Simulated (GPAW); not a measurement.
# Optical response of PtSe2 (Sudovikovite)

Aim: the dielectric function of PtSe2 (Sudovikovite), and the optical constants that follow from it. The cell comes from an older database entry, whose edges can differ from later determinations, mostly by under a per cent.

Calculated with GPAW 26.7.0; DFT, PBE, plane-wave PAW (GPAW data sets), scalar-relativistic, RPA, optical limit.

Most raw output is cut from this account.

The database entry behind the starting cell has ideal inner coordinates that were not refined, so it need not match the best structure at ambient conditions.

## 1. The starting structure

It takes space group P-3m1 (No. 164, trigonal). Conventional cell: a = 3.724 Å, b = 3.724 Å, c = 5.062 Å, α = 90.00°, β = 90.00°, γ = 120.00°. Pt has 6 Se at 2.49 Å nearest. Nearest to Se lie 3 Pt at 2.49 Å. Farther neighbours and most contacts between anions are not listed.

Coordinates:

```
Pt Se
1.0
     3.72400    0.00000    0.00000
    -1.86200    3.22508    0.00000
     0.00000    0.00000    5.06200
Pt Se
1 2
Direct
  0.00000 0.00000 0.00000
  0.66667 0.33333 0.75000
  0.33333 0.66667 0.25000
```

## 2. Ground state

The self-consistent density comes first; it also tells whether there is a gap, which decides the occupations and the need for a Drude term.

This step: DFT, PBE, plane-wave PAW (GPAW data sets), scalar-relativistic, ground state (GPAW 26.7.0).

Contents of gs.py:

```python
from ase import Atoms
from ase.dft.bandgap import bandgap
from gpaw import GPAW, PW, FermiDirac

atoms = Atoms(['Pt', 'Se', 'Se'],
              cell=[[3.724000000000, 0.000000000000, 0.000000000000],
                    [-1.862000000000, 3.225078603700, 0.000000000000],
                    [0.000000000000, 0.000000000000, 5.062000000000]],
              scaled_positions=[[0.000000000000, 0.000000000000, 0.000000000000],
                                [0.666666666700, 0.333333333300, 0.750000000000],
                                [0.333333333300, 0.666666666700, 0.250000000000]],
              pbc=[True, True, True])
atoms.calc = GPAW(mode=PW(500), xc='PBE', kpts={'size': (9, 9, 5), 'gamma': True},
                  occupations=FermiDirac(0.05), maxiter=150, txt='gs.txt')
print('energy (eV)', atoms.get_potential_energy())
print('Fermi level (eV)', atoms.calc.get_fermi_level())
print('valence electrons', atoms.calc.get_number_of_electrons())
print('gap (eV)', bandgap(atoms.calc, output=None)[0])
print('direct gap (eV)', bandgap(atoms.calc, direct=True, output=None)[0])
atoms.calc.write('gs.gpw')
```

Command:

```bash
$ OMP_NUM_THREADS=1 python gs.py
```

Run time: 19 s. Hardware: 1 thread of Arm Neoverse V2, shared host; peak memory 0.17 GiB.

Read-outs, printed or worked out from the files:

| Property | Result |
| --- | --- |
| energy | -14.46 eV |
| Fermi energy | 8.408 eV |
| electrons | 28 |

There are states at the Fermi level within the smearing, so the occupations stay smeared and the carriers get a Drude term.

## 3. Bands for the response

At the fixed density, many empty bands are solved on the mesh of the response, since the spectrum sums over them.

This step: DFT, PBE, plane-wave PAW (GPAW data sets), scalar-relativistic, bands at fixed density (GPAW 26.7.0).

Contents of nscf.py:

```python
from ase.dft.bandgap import bandgap
from gpaw import GPAW, FermiDirac

calc = GPAW('gs.gpw').fixed_density(kpts={'size': (15, 15, 9), 'gamma': True}, nbands=49, convergence={'bands': 43},
                                    occupations=FermiDirac(0.05), txt='nscf.txt')
print('gap (eV)', bandgap(calc, output=None)[0])
print('direct gap (eV)', bandgap(calc, direct=True, output=None)[0])
print('top band over the Fermi level (eV)', min(calc.get_eigenvalues(kpt=k)[42] for k in range(len(calc.get_ibz_k_points()))) - calc.get_fermi_level())
calc.write('full.gpw', mode='all')
```

Command:

```bash
$ OMP_NUM_THREADS=1 python nscf.py
```

The job ended after 4.4 min (1 thread; peak memory 0.48 GiB).

## 4. Dielectric function, RPA

Transitions between filled and empty bands, summed over the zone, give the optical response, so mesh, band count and broadening shape it.

The induced potential is part of this response.

This step: DFT, PBE, plane-wave PAW (GPAW data sets), scalar-relativistic, RPA, optical limit (GPAW 26.7.0).

Contents of df.py:

```python
from gpaw.response.df import DielectricFunction

df = DielectricFunction('full.gpw', frequencies={'type': 'nonlinear', 'domega0': 0.03, 'omega2': 8},
                        ecut=50,
                        eta=0.15,
                        nbands=43,
                        rate=0.05,
                        txt='df.txt')
for direction in ['x', 'z']:
    df.get_dielectric_function(xc='RPA', direction=direction, filename=f'df_{direction}.csv')
```

Command:

```bash
$ OMP_NUM_THREADS=1 python df.py
```

Wall time 42 s (1 thread); peak memory 0.32 GiB.

Sum at mesh points, not converged in k. Table of Im ε by photon energy; read off at these points:

```tsv
photon energy (eV)	E ∥ x	E ∥ z
0.500	9.95	14.7
0.750	13.2	12.4
1.000	26.8	18.5
1.077	29.2	19.6
1.250	30.7	18.3
1.500	28.2	13.3
1.750	22.5	10.6
2.000	21.1	9.82
2.250	20.7	10.7
2.500	19.7	12.2
2.750	18.4	13.7
3.000	15.9	12.5
3.250	11.8	9.08
3.500	9.32	6.51
3.750	8.08	5.41
4.000	6.52	4.12
4.250	5.71	3.54
4.500	5.22	3.50
4.750	5.04	4.44
5.000	5.16	5.79
5.250	4.95	5.37
5.500	5.33	4.77
5.750	5.86	4.60
6.000	6.34	4.68
6.250	6.24	4.21
6.500	6.47	4.20
6.750	6.42	3.83
7.000	7.11	3.59
7.250	6.54	3.37
7.500	6.14	3.71
7.750	5.22	3.23
8.000	4.67	2.83
8.250	4.33	2.51
8.500	3.56	2.71
8.750	2.89	2.87
9.000	2.56	3.14
9.250	2.27	3.11
9.500	2.08	3.17
9.750	2.02	3.01
10.000	2.21	2.91
10.250	2.48	2.77
10.500	2.59	2.65
10.750	2.59	2.87
11.000	2.69	3.26
11.250	2.80	3.38
11.500	2.81	3.36
11.750	2.82	3.23
12.000	2.83	2.90
12.250	2.78	2.70
12.500	2.49	2.55
12.750	2.27	2.48
13.000	2.11	2.48
13.250	1.89	2.36
13.500	1.72	2.21
13.750	1.56	2.01
```

Values under 1 per cm are given as 1; sum at mesh points, not converged in k. Absorption coefficient against photon energy:

```tsv
photon energy (eV)	E ∥ x (1/cm)	E ∥ z (1/cm)
0.492	68161	1.7e5
1.010	2.4e5	2.3e5
1.486	4.9e5	3.5e5
1.985	5.7e5	3.5e5
2.508	7.7e5	5.1e5
3.018	9.7e5	7.9e5
3.510	9.3e5	7.3e5
3.980	8.9e5	6.3e5
4.516	7.7e5	4.6e5
4.981	7.6e5	7.0e5
5.515	7.9e5	7.8e5
6.021	9.9e5	8.7e5
6.494	1.1e6	8.9e5
6.985	1.3e6	8.9e5
7.496	1.5e6	9.6e5
8.026	1.5e6	8.9e5
8.516	1.5e6	8.3e5
9.023	1.4e6	9.7e5
9.483	1.2e6	1.1e6
10.026	1.1e6	1.1e6
10.519	1.2e6	1.0e6
11.029	1.3e6	1.3e6
11.479	1.4e6	1.4e6
12.023	1.6e6	1.5e6
12.504	1.7e6	1.5e6
13.000	1.7e6	1.5e6
13.512	1.6e6	1.6e6
```

The loss function −Im 1/ε at q → 0 has structure finer than the step of the table below, so its rows give means over 0.5 eV, whole bins alone (the curve runs from 0.305 to 14.0 eV). Peaks (eV: height): E ∥ x 0.40: 0.0781, 9.82: 0.478; E ∥ z 4.16: 0.273, 8.21: 0.371, 10.38: 0.348.

Sum at mesh points, not converged in k. Loss function −Im 1/ε at q → 0 against energy loss; means over each step:

```tsv
energy loss (eV)	E ∥ x	E ∥ z
1.0	0.0179	0.0444
1.5	0.0329	0.0700
2.0	0.0436	0.0780
2.5	0.0505	0.0694
3.0	0.0612	0.0826
3.5	0.0930	0.142
4.0	0.135	0.233
4.5	0.187	0.218
5.0	0.193	0.157
5.5	0.174	0.199
6.0	0.154	0.214
6.5	0.153	0.238
7.0	0.146	0.273
7.5	0.154	0.277
8.0	0.180	0.345
8.5	0.205	0.322
9.0	0.289	0.286
9.5	0.413	0.298
10.0	0.447	0.329
10.5	0.389	0.336
11.0	0.372	0.288
11.5	0.353	0.296
12.0	0.343	0.341
12.5	0.352	0.387
13.0	0.395	0.403
13.5	0.460	0.438
```

Sum at mesh points, not converged in k. Im ε, E ∥ x against photon energy; read off at these points:

```tsv
photon energy (eV)	without local fields	with local fields
0.50	10.3	9.95
0.75	14.0	13.2
1.00	29.1	26.8
1.25	33.5	30.7
1.50	30.8	28.2
1.75	24.5	22.5
2.00	23.1	21.1
2.25	22.8	20.7
2.50	21.5	19.7
2.75	19.6	18.4
3.00	16.4	15.9
3.25	11.9	11.8
3.50	9.36	9.32
3.75	8.11	8.08
4.00	6.48	6.52
4.25	5.74	5.71
4.50	5.23	5.22
4.75	5.07	5.04
5.00	5.22	5.16
5.25	5.03	4.95
5.50	5.51	5.33
5.75	6.10	5.86
6.00	6.54	6.34
6.25	6.42	6.24
6.50	6.63	6.47
6.75	6.59	6.42
7.00	7.19	7.11
7.25	6.57	6.54
7.50	6.11	6.14
7.75	5.21	5.22
8.00	4.84	4.67
8.25	4.58	4.33
8.50	3.82	3.56
8.75	3.18	2.89
9.00	2.88	2.56
9.25	2.62	2.27
9.50	2.48	2.08
9.75	2.50	2.02
10.00	2.80	2.21
10.25	3.12	2.48
10.50	3.24	2.59
10.75	3.27	2.59
11.00	3.48	2.69
11.25	3.63	2.80
11.50	3.58	2.81
11.75	3.51	2.82
12.00	3.42	2.83
12.25	3.22	2.78
12.50	2.84	2.49
12.75	2.55	2.27
13.00	2.37	2.11
13.25	2.15	1.89
13.50	1.99	1.72
13.75	1.85	1.56
```

Sum at mesh points, not converged in k. The reflectivity at normal incidence by photon energy; read off at these points:

```tsv
photon energy (eV)	E ∥ x (%)	E ∥ z (%)
0.500	38.3	59.2
0.750	49.1	40.0
1.000	55.1	47.2
1.110	55.6	48.5
1.250	55.9	48.4
1.382	56.1	46.6
1.500	55.5	43.4
1.750	51.7	37.9
2.000	51.0	35.9
2.250	51.7	37.4
2.500	52.5	40.2
2.750	53.8	44.3
3.000	55.0	47.0
3.098	55.8	47.9
3.139	55.8	47.9
3.250	54.7	46.9
3.500	51.2	42.1
3.750	47.2	36.7
4.000	45.7	31.2
4.250	38.7	21.9
4.500	34.1	18.3
4.750	30.0	21.8
5.000	28.9	27.5
5.250	27.0	28.5
5.500	26.7	26.3
5.750	28.4	25.4
6.000	31.1	27.0
6.250	30.9	24.9
6.500	32.7	25.7
6.750	32.8	24.5
7.000	36.9	23.3
7.250	38.5	21.2
7.500	41.5	23.6
7.750	42.3	23.0
8.000	41.4	20.5
8.250	43.3	16.3
8.500	44.9	16.1
8.578	45.0	16.2
8.750	43.2	16.6
9.000	40.1	18.5
9.250	36.9	18.9
9.500	31.8	19.7
9.750	25.4	19.8
10.000	21.2	19.3
10.250	22.0	18.5
10.500	22.5	16.9
10.750	23.1	17.0
11.000	22.7	19.7
11.250	24.2	21.8
11.500	25.6	23.5
11.750	26.4	25.1
12.000	28.0	25.6
12.250	30.5	24.6
12.500	32.4	24.4
12.750	33.5	23.6
13.000	33.6	24.3
13.169	34.4	25.2
13.250	34.4	25.3
13.500	34.0	26.0
13.750	33.1	26.1
```

From ε follow the optical constants at some laser and lamp lines:

```tsv
wavelength (nm)	n x	k x	R (%) x	1/α x	n z	k z	R (%) z	1/α z
1550	5.57	1.347	50.5	92 nm	3.52	1.764	40.2	70 nm
1064	5.39	2.794	55.7	30 nm	3.69	2.575	48.4	33 nm
633	3.73	2.866	51.2	18 nm	2.83	1.756	36.2	29 nm
532	3.43	2.958	51.6	14 nm	3.04	1.817	38.0	23 nm
450	2.91	3.150	53.8	11 nm	2.89	2.376	44.4	15 nm
405	2.38	3.159	55.5	10 nm	2.28	2.585	47.7	12 nm
308	1.48	2.144	44.9	11 nm	1.35	1.480	30.0	17 nm
```

In reflection the computed colour is light grey: x = 0.304, y = 0.319, luminous reflectivity 45 %.

## 5. Summary of results

**Reading.** At this level (PBE, RPA) PtSe2 is a metal. The mesh is too coarse to trust the carriers' weight, the reflectivity or the colour to better than tens of per cent. In reflection the computed colour is light grey: x = 0.304, y = 0.319, luminous reflectivity 45 %. The carriers' damping of 0.05 eV is typed, not computed; it shapes the response at the lowest energies. The run has no spin polarisation; magnetic order or correlation, untested here, could change the spectrum. Spin-orbit coupling is left out although heavy atoms are present. In this version of GPAW the matrix elements of the optical limit are incomplete, which can lower ε − 1 by up to a tenth where first-row anions or d states rule, and shift it by more in d metals. GPAW's carrier term has the form −ωp²/(ω + i·rate)², which damps like twice the rate and fails at low energy, so the curves leave the lowest energies out. The sum runs over mesh points 0.14 Å⁻¹ apart with no interpolation, so peaks are partly noise of the mesh, and the Drude plasma energy, a sum over the Fermi surface, isn't converged.

[Machine, clock and banner lines and Python warnings are left out of the logs.]

[Logs are printed without paths, hosts, clocks, repeated set-up lines and the standing remarks that a program may print on its own settings, such as how far it seeks lower states.]

[Hosts, paths, dates, database ids (printed as entryN), source tags and the programs' standing remarks are cut or masked in the printed files.]
